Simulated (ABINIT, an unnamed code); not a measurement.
Planning a run of ABINIT 10.8.3 on SnS2 (Berndtite-2T). The input:

```
acell 3*1.0 Angstrom
rprim 
  3.639000000016 -0.000000000004 0.000000000000
  -1.819500000005 3.151466444388 0.000000000000
  0.000000000000 0.000000000000 5.868000000000
ntypat 2
znucl 50 16
natom 3
typat 1 2 2
xred 
  0.000000000000 0.000000000000 0.000000000000
  0.333333333333 0.666666666667 0.250000000000
  0.666666666667 0.333333333333 0.750000000000
pp_dirpath "pseudos"
pseudos "Sn.upf, S.upf"
ecut 38
ngkpt 3 3 2
nshiftk 1
shiftk 0 0 0
kptopt 1
chksymbreak 0
iscf -2
irdden 1
istwfk *1
nband 237
nbdbuf 20
tolwfr 1e-09
nstep 60
prtvol 0
indata_prefix "in"
outdata_prefix "out"
tmpdata_prefix "tmp"
```

The database entry behind the starting cell differs from later determinations by our own check (c about 0.5 % short), so it need not match the best structure at ambient conditions.

```sh
OMP_NUM_THREADS=1 mpirun -n 4 abinit run.abi > log
```

Q: How long will it take on 4 MPI ranks of Arm Neoverse V1, shared host, and how much memory?

It took 1.9 min; on shared hardware allow 56 s to 3.8 min. Peak host memory was 0.44 GiB.

[Paths, hosts, dates, memory and timing lines, banners, echoed tables and standing remarks are left out of the program output.]

[Logs are printed without paths, hosts, clocks, repeated set-up lines and the standing remarks that a program may print on its own settings, such as how far it seeks lower states.]

[Runs of the session that timed out or met a known fault of the program may be left out.]

[Hosts, paths, dates, database ids (printed as entryN), source tags and the programs' standing remarks are cut or masked in the printed files.]

[G0W0 gaps are taken among the corrected bands and points alone; a level outside them can change the order at an edge.]

[Where the unnamed code stands beside ABINIT at settings called matched, ABINIT's density can come from a denser mesh and the files from another edition; pairs whose starting gaps differed by over 0.03 eV were left out, so agreement reads better than it is.]
